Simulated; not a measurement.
# BiOCl (P4/nmm): band gap by G0W0 on HSE06, part 2 of 3

Wanted: the gap of BiOCl (P4/nmm) with a many-body correction, and the time that it takes.

HSE06, then G0W0 on it, plane waves, PAW. Known limits of the many-body steps: finite bands, screening cutoff and k mesh; no spin-orbit coupling in G0W0.

So far. Step 2 (HSE06 levels on the mesh and at listed points): Over mesh and listed points the gap is 3.604 eV, from k = (0.000, 0.400, 0.500) to k = (0.000, 0.000, 0.500). The least direct gap found is 4.134 eV, at k = (0.000, 0.000, 0.500). On the 4×4×2 mesh alone the same run gives 3.704 eV, so that mesh misses an edge of HSE06: 3.704 − 3.604 = +0.100 eV.

In doubt: masses and optical values from hybrid runs of this build are listed as unsure, which bears on the screening that GW takes from such a start.

**3. The quasiparticle correction**

G0W0 replaces the xc potential by a self-energy built once from the orbitals of the start. Levels are corrected in the window of bands that the input names, at points of the mesh.

This step: G0W0 on HSE06, plane waves, PAW.

File input.yaml:

```yaml
crystal:
  lattice:
    - [3.88551, 0.0, 0.0]
    - [0.0, 3.88551, 0.0]
    - [0.0, 0.0, 7.3489]
  atoms:
    - { symbol: Bi, position: [0.5, 0.0, 0.32904] }
    - { symbol: Bi, position: [0.0, 0.5, 0.67096] }
    - { symbol: Cl, position: [0.0, 0.5, 0.1472] }
    - { symbol: Cl, position: [0.5, 0.0, 0.8528] }
    - { symbol: O, position: [0.0, 0.0, 0.5] }
    - { symbol: O, position: [0.5, 0.5, 0.5] }
kpoints:
  mp_grid: { grid: [6, 6, 4] }
hamiltonian:
  xc: hse06
  pseudopotentials: { kind: paw, source: dft }
scf:
  occupations: { method: fixed }
gw:
  n_empty_bands: 659
  ecut_chi: 190.0
  qp_bands: [v2, c2]
  qp_kpoints: band_edges
  screening: { model: contour_deformation }
```

On the command line:

```bash
$ dft run input.yaml --threads 4 --pin off --max-ram 138240MiB --backend cuda --events-out ev --progress --plain --runs-dir out --devices 1 --max-vram 26GiB
```

Numbers of over 12 decimals in the logs are rounded to 6 here.

The log of the run:

```text
GPUs: using 1 of 1 available (devices: 1).
[...]
GPU FFT provider: cuFFT
GPU libraries: cuBLAS 13.8.2, cuFFT 12.4.0, cuSOLVER 12.3.4
Crystal: 6 atoms, lattice volume = 110.948 Å³
Basis set: ecut = 930 eV, 7193 PW (Γ)
Bands: 44, of which v1, the nominal top of the filled ones, is band 36 counted from 1 (35 counted from 0)
Symmetry: 16 space group operations
[...]
k-points: 30 of 144
[...]
GPU buffer pool allocated for 182250 grid points (all kernels)
[...]
SCF iter   1: F=—  HF=-35444.188737 eV  |F-HF|=—  |Δ(HF+E_count)|=         —  Δρ=6.46e-2  dr2=5.12e0  ethr=1.00e-1  ⟨swp⟩=7.0  Hψ=3763  notcnv=0
[...]
SCF iter   6: F=-35442.950757 eV  HF=-35442.950950 eV  |F-HF|=1.92e-4  |Δ(HF+E_count)|=   7.91e-4  Δρ=6.82e-4  dr2=3.18e-4  ethr=1.32e-5  ⟨swp⟩=3.1  Hψ=3543  notcnv=0
SCF 1 stopped early in 6 iterations: F = -35442.950757 eV  dr2 = 3.18e-4
[...]
GPU FFT provider: cuFFT
GPU libraries: cuBLAS 13.8.2, cuFFT 12.4.0, cuSOLVER 12.3.4
[...]
GPU buffer pool allocated for 182250 grid points (all kernels)
[...]
Frozen-core exchange: fock
SCF iter   1: F=—  HF=-35449.286173 eV  |F-HF|=—  |Δ(HF+E_count)|=         —  Δρ=7.74e-3  dr2=6.31e-2  ethr=4.41e-6  ⟨swp⟩=7.0  Hψ=6089  notcnv=0
[...]
SCF iter   6: F=-35449.286801 eV  HF=-35449.286801 eV  |F-HF|=3.64e-7  |Δ(HF+E_count)|=   1.14e-5  Δρ=2.27e-5  dr2=2.40e-6  ethr=1.49e-8  ⟨swp⟩=3.1  Hψ=3687  notcnv=0
SCF 2 stopped early in 6 iterations: F = -35449.286801 eV  dr2 = 2.40e-6
hybrid outer 1: dexx = +2.194e-2 eV, tail = 2.42e-5 eV
GPU FFT provider: cuFFT
GPU libraries: cuBLAS 13.8.2, cuFFT 12.4.0, cuSOLVER 12.3.4
GPU buffer pool allocated for 182250 grid points (all kernels)
[...]
Frozen-core exchange: fock
SCF iter   1: F=—  HF=-35449.286622 eV  |F-HF|=—  |Δ(HF+E_count)|=         —  Δρ=3.11e-5  dr2=5.36e-7  ethr=1.68e-7  ⟨swp⟩=3.1  Hψ=2993  notcnv=0
[...]
SCF iter   3: F=-35449.286622 eV  HF=-35449.286622 eV  |F-HF|=7.65e-9  |Δ(HF+E_count)|=   1.20e-8  Δρ=6.23e-6  dr2=3.86e-8  ethr=1.30e-10  ⟨swp⟩=3.0  Hψ=3759  notcnv=0
SCF 3 converged in 3 iterations: F = -35449.286622 eV  dr2 = 3.86e-8
[...]
NSCF: frozen V_eff on 30 k-points
Exchange-term sweep: 0 of 30 (spin, k) points
Exchange-term sweep: 2 of 30 (spin, k) points
Exchange-term sweep: 3 of 30 (spin, k) points
Exchange-term sweep: 5 of 30 (spin, k) points
Exchange-term sweep: 6 of 30 (spin, k) points
Exchange-term sweep: 8 of 30 (spin, k) points
Exchange-term sweep: 9 of 30 (spin, k) points
Exchange-term sweep: 11 of 30 (spin, k) points
Exchange-term sweep: 12 of 30 (spin, k) points
Exchange-term sweep: 14 of 30 (spin, k) points
Exchange-term sweep: 15 of 30 (spin, k) points
Exchange-term sweep: 17 of 30 (spin, k) points
Exchange-term sweep: 18 of 30 (spin, k) points
Exchange-term sweep: 20 of 30 (spin, k) points
Exchange-term sweep: 21 of 30 (spin, k) points
Exchange-term sweep: 23 of 30 (spin, k) points
Exchange-term sweep: 24 of 30 (spin, k) points
Exchange-term sweep: 26 of 30 (spin, k) points
Exchange-term sweep: 27 of 30 (spin, k) points
Exchange-term sweep: 29 of 30 (spin, k) points
Exchange-term sweep: 30 of 30 (spin, k) points
G₀W₀ screening: q 1/30
[... further progress lines ...]
[...]
Free energy (F): -35449.286622 eV
Frozen-core exchange: fock
[...]
Internal energy: -35449.286622 eV  (E = F + TS)
E sigma→0 (E₀):  -35449.286622 eV
Fermi energy:    8.059241 eV
[...]
--- Band table (eV; the first three rows and the last of 30) ---
  k-point 0: bands = [... 32 lower, 6.7939, 6.7939, 6.9163, 7.2781, 12.2622, 12.9646, 14.6185, 14.6185]
  k-point 1: bands = [... 32 lower, 6.9647, 6.9647, 7.1878, 7.4839, 11.9820, 12.5811, 14.6307, 14.6307]
  k-point 2: bands = [... 32 lower, 7.0962, 7.0962, 7.5693, 7.5835, 11.7215, 12.1870, 14.6445, 14.6445]
  k-point 29: bands = [... 32 lower, 6.4210, 6.4210, 7.1200, 7.1200, 13.6916, 13.6916, 15.4836, 15.4836]
  guard bands above this table: 4 of the run's 44 bands. The solve was not asked for them (output.publish_guard_bands: true or output.eigenvalues: true publishes all)
--- G₀W₀: contour deformation, 7 samples at zero and on the imaginary axis and 2 off it, 144 q-points, 659 empty bands' worth ---
  eigenvalues of the whole cell's RPA ε∞ on this k-mesh (on a slab, of 1 + 4πα/V) = 4.0138, 4.9324, 4.9324; static W/v taken at q = 0 is 0.212396
  bands read: the sum over 695 bands ends inside a degenerate multiplet in 13 slots, whose members it reads at an even weight; the widest, k=0: bands 695 to 696 (counted from 1) at 1/2 each
  gw.qp_kpoints: band_edges: 30 of 30 stored k-points solved, in 2 passes; an edge of the gap read off the rows below is read off those points alone
    ik  band        ε_KS         Σx   Σc(E_QP)       V_xc       Z   E_QP_lin       E_QP  E_QP is
     0    35      6.9163   -21.5835     2.9523   -18.2779  0.7757     6.5615     6.5630  root
     0    36      7.2781   -21.7522     2.3912   -19.0553  0.7879     6.9715     6.9724  root
     0    37     12.2622   -10.4378    -3.7193   -14.3368  0.8348    12.4420    12.4418  root
     0    38     12.9646   -10.2160    -3.7614   -14.1491  0.8305    13.1364    13.1362  root
     1    35      7.1878   -21.9711     2.8346   -18.8010  0.7786     6.8509     6.8522  root
     1    36      7.4839   -22.0246     2.4595   -19.2430  0.7863     7.1608     7.1618  root
     1    37     11.9820   -10.0029    -3.6304   -13.8010  0.8372    12.1498    12.1496  root
     1    38     12.5811    -9.7406    -3.7576   -13.6422  0.8357    12.7251    12.7250  root
     2    35      7.5693   -23.6740     2.9642   -20.5993  0.7773     7.4587     7.4588  root
     2    36      7.5835   -21.2081     2.3200   -18.3499  0.7880     7.0421     7.0453  root
     2    37     11.7215    -9.5212    -3.5452   -13.2201  0.8395    11.8753    11.8751  root
     2    38     12.1870    -9.1661    -3.8063   -13.0916  0.8412    12.3064    12.3063  root
     3    35      7.3584   -21.5739     2.5533   -18.5875  0.7828     6.9231     6.9252  root
     3    36      7.5029   -22.2167     2.3869   -19.5728  0.7882     7.2452     7.2458  root
     3    37     13.0161   -11.0423    -3.7340   -15.0102  0.8262    13.2505    13.2501  root
     3    38     13.4447   -10.2410    -3.8755   -14.3098  0.8275    13.6382    13.6379  root
     4    35      7.4896   -21.5087     2.4543   -18.5847  0.7856     7.0175     7.0199  root
     4    36      7.6216   -22.7628     2.5655   -19.9903  0.7846     7.4142     7.4146  root
     4    37     12.7816   -10.7843    -3.6408   -14.6509  0.8282    13.0077    13.0073  root
     4    38     13.1264    -9.9787    -3.8382   -13.9926  0.8313    13.3022    13.3019  root
     5    35      7.4951   -21.4889     2.4331   -18.5815  0.7862     7.0183     7.0207  root
     5    36      7.7636   -23.1081     2.6129   -20.3065  0.7835     7.5746     7.5749  root
     5    37     12.5167   -10.4250    -3.5619   -14.2006  0.8307    12.7307    12.7304  root
     5    38     12.9250    -9.9099    -3.8186   -13.8933  0.8331    13.0900    13.0898  root
     6    35      7.8691   -22.3960     2.2395   -19.8915  0.7909     7.6034     7.6041  root
     6    36      7.9074   -21.8467     2.2371   -19.2159  0.7903     7.5122     7.5137  root
     6    37     13.6294   -10.5812    -3.7141   -14.5312  0.8245    13.8657    13.8653  root
     6    38     14.2167    -9.9033    -3.9167   -14.0628  0.8266    14.4601    14.4596  root
     7    35      7.6623   -21.9914     2.3650   -19.2921  0.7881     7.3269     7.3280  root
     7    36      8.0186   -22.2432     2.1688   -19.7581  0.7919     7.7014     7.7024  root
     7    37     13.6847   -10.4550    -3.7266   -14.4081  0.8248    13.9116    13.9112  root
     7    38     14.2393   -11.2752    -3.9070   -15.4622  0.8147    14.5199    14.5192  root
     8    35      7.4631   -21.8766     2.3978   -19.1551  0.7874     7.1383     7.1393  root
     8    36      8.0592   -22.3239     2.1483   -19.8727  0.7922     7.7555     7.7563  root
     8    37     13.8227   -10.2006    -3.7323   -14.1512  0.8245    14.0413    14.0409  root
     8    38     13.9544   -11.4129    -3.8219   -15.4973  0.8177    14.2175    14.2169  root
     9    35      8.0152   -22.0668     2.1195   -19.6125  0.7930     7.6795     7.6805  root
     9    36      8.0152   -22.0668     2.1195   -19.6125  0.7930     7.6795     7.6805  root
     9    37     13.8081   -10.6464    -3.7243   -14.6048  0.8222    14.0426    14.0422  root
     9    38     13.8081   -10.6464    -3.7243   -14.6048  0.8222    14.0426    14.0422  root
[...]
27    35      7.1913   -21.5581     2.6485   -18.4562  0.7820     6.7356     6.7379  root
    27    36      7.1913   -21.5581     2.6485   -18.4562  0.7820     6.7356     6.7379  root
    27    37     13.2937   -10.4286    -3.7505   -14.4055  0.8300    13.5204    13.5200  root
    27    38     13.2937   -10.4286    -3.7505   -14.4055  0.8300    13.5204    13.5200  root
    28    35      7.1200   -26.2066     4.0305   -22.3403  0.7588     7.2839     7.2842  root
    28    36      7.1200   -26.2066     4.0305   -22.3403  0.7588     7.2839     7.2842  root
    28    37     13.4883   -10.9989    -3.7581   -14.9950  0.8263    13.7267    13.7263  root
    28    38     13.4883   -10.9989    -3.7581   -14.9950  0.8263    13.7267    13.7263  root
    29    35      7.1200   -26.2064     4.0304   -22.3402  0.7588     7.2839     7.2842  root
    29    36      7.1200   -26.2064     4.0304   -22.3402  0.7588     7.2839     7.2842  root
    29    37     13.6916   -11.6136    -3.7792   -15.6423  0.8222    13.9416    13.9411  root
    29    38     13.6916   -11.6136    -3.7792   -15.6423  0.8222    13.9416    13.9411  root
```

The job ended after 7.7 min (1 × NVIDIA H100 80GB HBM3 (shared by 3 runs) with 4 threads of AMD EPYC 7R13 (Zen 3), shared host; peak memory 12 GiB; 16 min of CPU time).

This step gave:

- bands summed: 695
- RPA ε∞ on this mesh (eigenvalues): 4.014, 4.932, 4.932
- plane waves in the screening matrix: 669
- q-points in the mesh: 144
- G0W0 gap over the corrected points: 4.119 eV
- k of the valence top: 0, 0.3333, -0.5
- k of the conduction bottom: 0, 0, -0.5
- starting gap on the mesh: 3.662 eV
- Z at the valence top: 0.7922
- Z at the conduction bottom: 0.8395
- least direct G0W0 gap over the corrected points: 4.416 eV

Over all 30 irreducible mesh points the G0W0 gap is 4.119 eV, from k = (0.000, 0.333, -0.500) to k = (0.000, 0.000, -0.500). The HSE06 gap of this run on the mesh is 3.662 eV. The two states that bound the G0W0 gap lie that far apart at the start, so the correction of the gap is 4.119 − 3.662 = +0.457 eV. The start of this run differs from the step before in mesh (4×4×2 and 6×6×4), files (soft_1 PAW and hard PAW) and plane-wave cutoff (420 eV and 930 eV).

Labels follow the order of the start: v1 is the top filled band, c1 the lowest empty one; levels that stay degenerate share a row, the window can cut a multiplet, doubted levels are not marked in this list, bands outside the window were not corrected, and the list may be a part of the corrected levels. The levels before and after the correction (eV, zero at the valence-band top of each column):

```tsv
	conduction bottom	valence top
HSE06	3.66	0.00
G0W0	4.12	0.00
```

```tsv
	level	occupation	energy (eV)
HSE06	(0 0 -0.5) v2	2	-0.490
HSE06	(0 0 -0.5) v1	2	-0.476
HSE06	(0 0 -0.5) c1	0	3.662
HSE06	(0 0 -0.5) c2	0	4.128
HSE06	(0 0.333 -0.5) v2	2	-0.596
HSE06	(0 0.333 -0.5) v1	2	0.000
HSE06	(0 0.333 -0.5) c1	0	5.763
HSE06	(0 0.333 -0.5) c2	0	5.895
G0W0	(0 0 -0.5) v2	2	-0.297
G0W0	(0 0 -0.5) v1	2	-0.711
G0W0	(0 0 -0.5) c1	0	4.119
G0W0	(0 0 -0.5) c2	0	4.550
G0W0	(0 0.333 -0.5) v2	2	-0.617
G0W0	(0 0.333 -0.5) v1	2	0.000
G0W0	(0 0.333 -0.5) c1	0	6.285
G0W0	(0 0.333 -0.5) c2	0	6.461
```

The parts of the quasiparticle energy for the two states that bound the G0W0 gap, in eV on the run's own scale (QP = start + Σx + Σc − Vxc, with Σc at the quasiparticle energy):

```tsv
edge	k	band	start	Σx	Σc	Vxc	Z	QP
valence top	(0.000, 0.333, -0.500)	36	8.059	−22.324	2.148	−19.873	0.792	7.756
conduction bottom	(0.000, 0.000, -0.500)	37	11.722	−9.521	−3.545	−13.220	0.840	11.875
```

For a hybrid start, Vxc holds its share of exact exchange.

(Continued in part 3 of 3.)

[Paths, hosts, dates, memory and timing lines, banners, echoed tables and standing remarks are left out of the program output.]

[Logs are printed without paths, hosts, clocks, repeated set-up lines and the standing remarks that a program may print on its own settings, such as how far it seeks lower states.]

[Runs of the session that timed out or met a known fault of the program may be left out.]

[Cells called generated may have been cut or substituted from an entry of the Crystallography Open Database or the Materials Project.]

[Hosts, paths, dates, database ids (printed as entryN), source tags and the programs' standing remarks are cut or masked in the printed files.]

[Where an RPA ε∞ is given, it is that of the G0W0 mesh and is not shown converged in it. Names of k-points follow the symmetry that the program found, which can be lower than the space group named. Band edges on a path are those of the sampled points; other points can move an edge, and change direct to indirect where valleys lie close.]

[Hybrid gaps are those of their k-mesh and are not shown converged in it.]
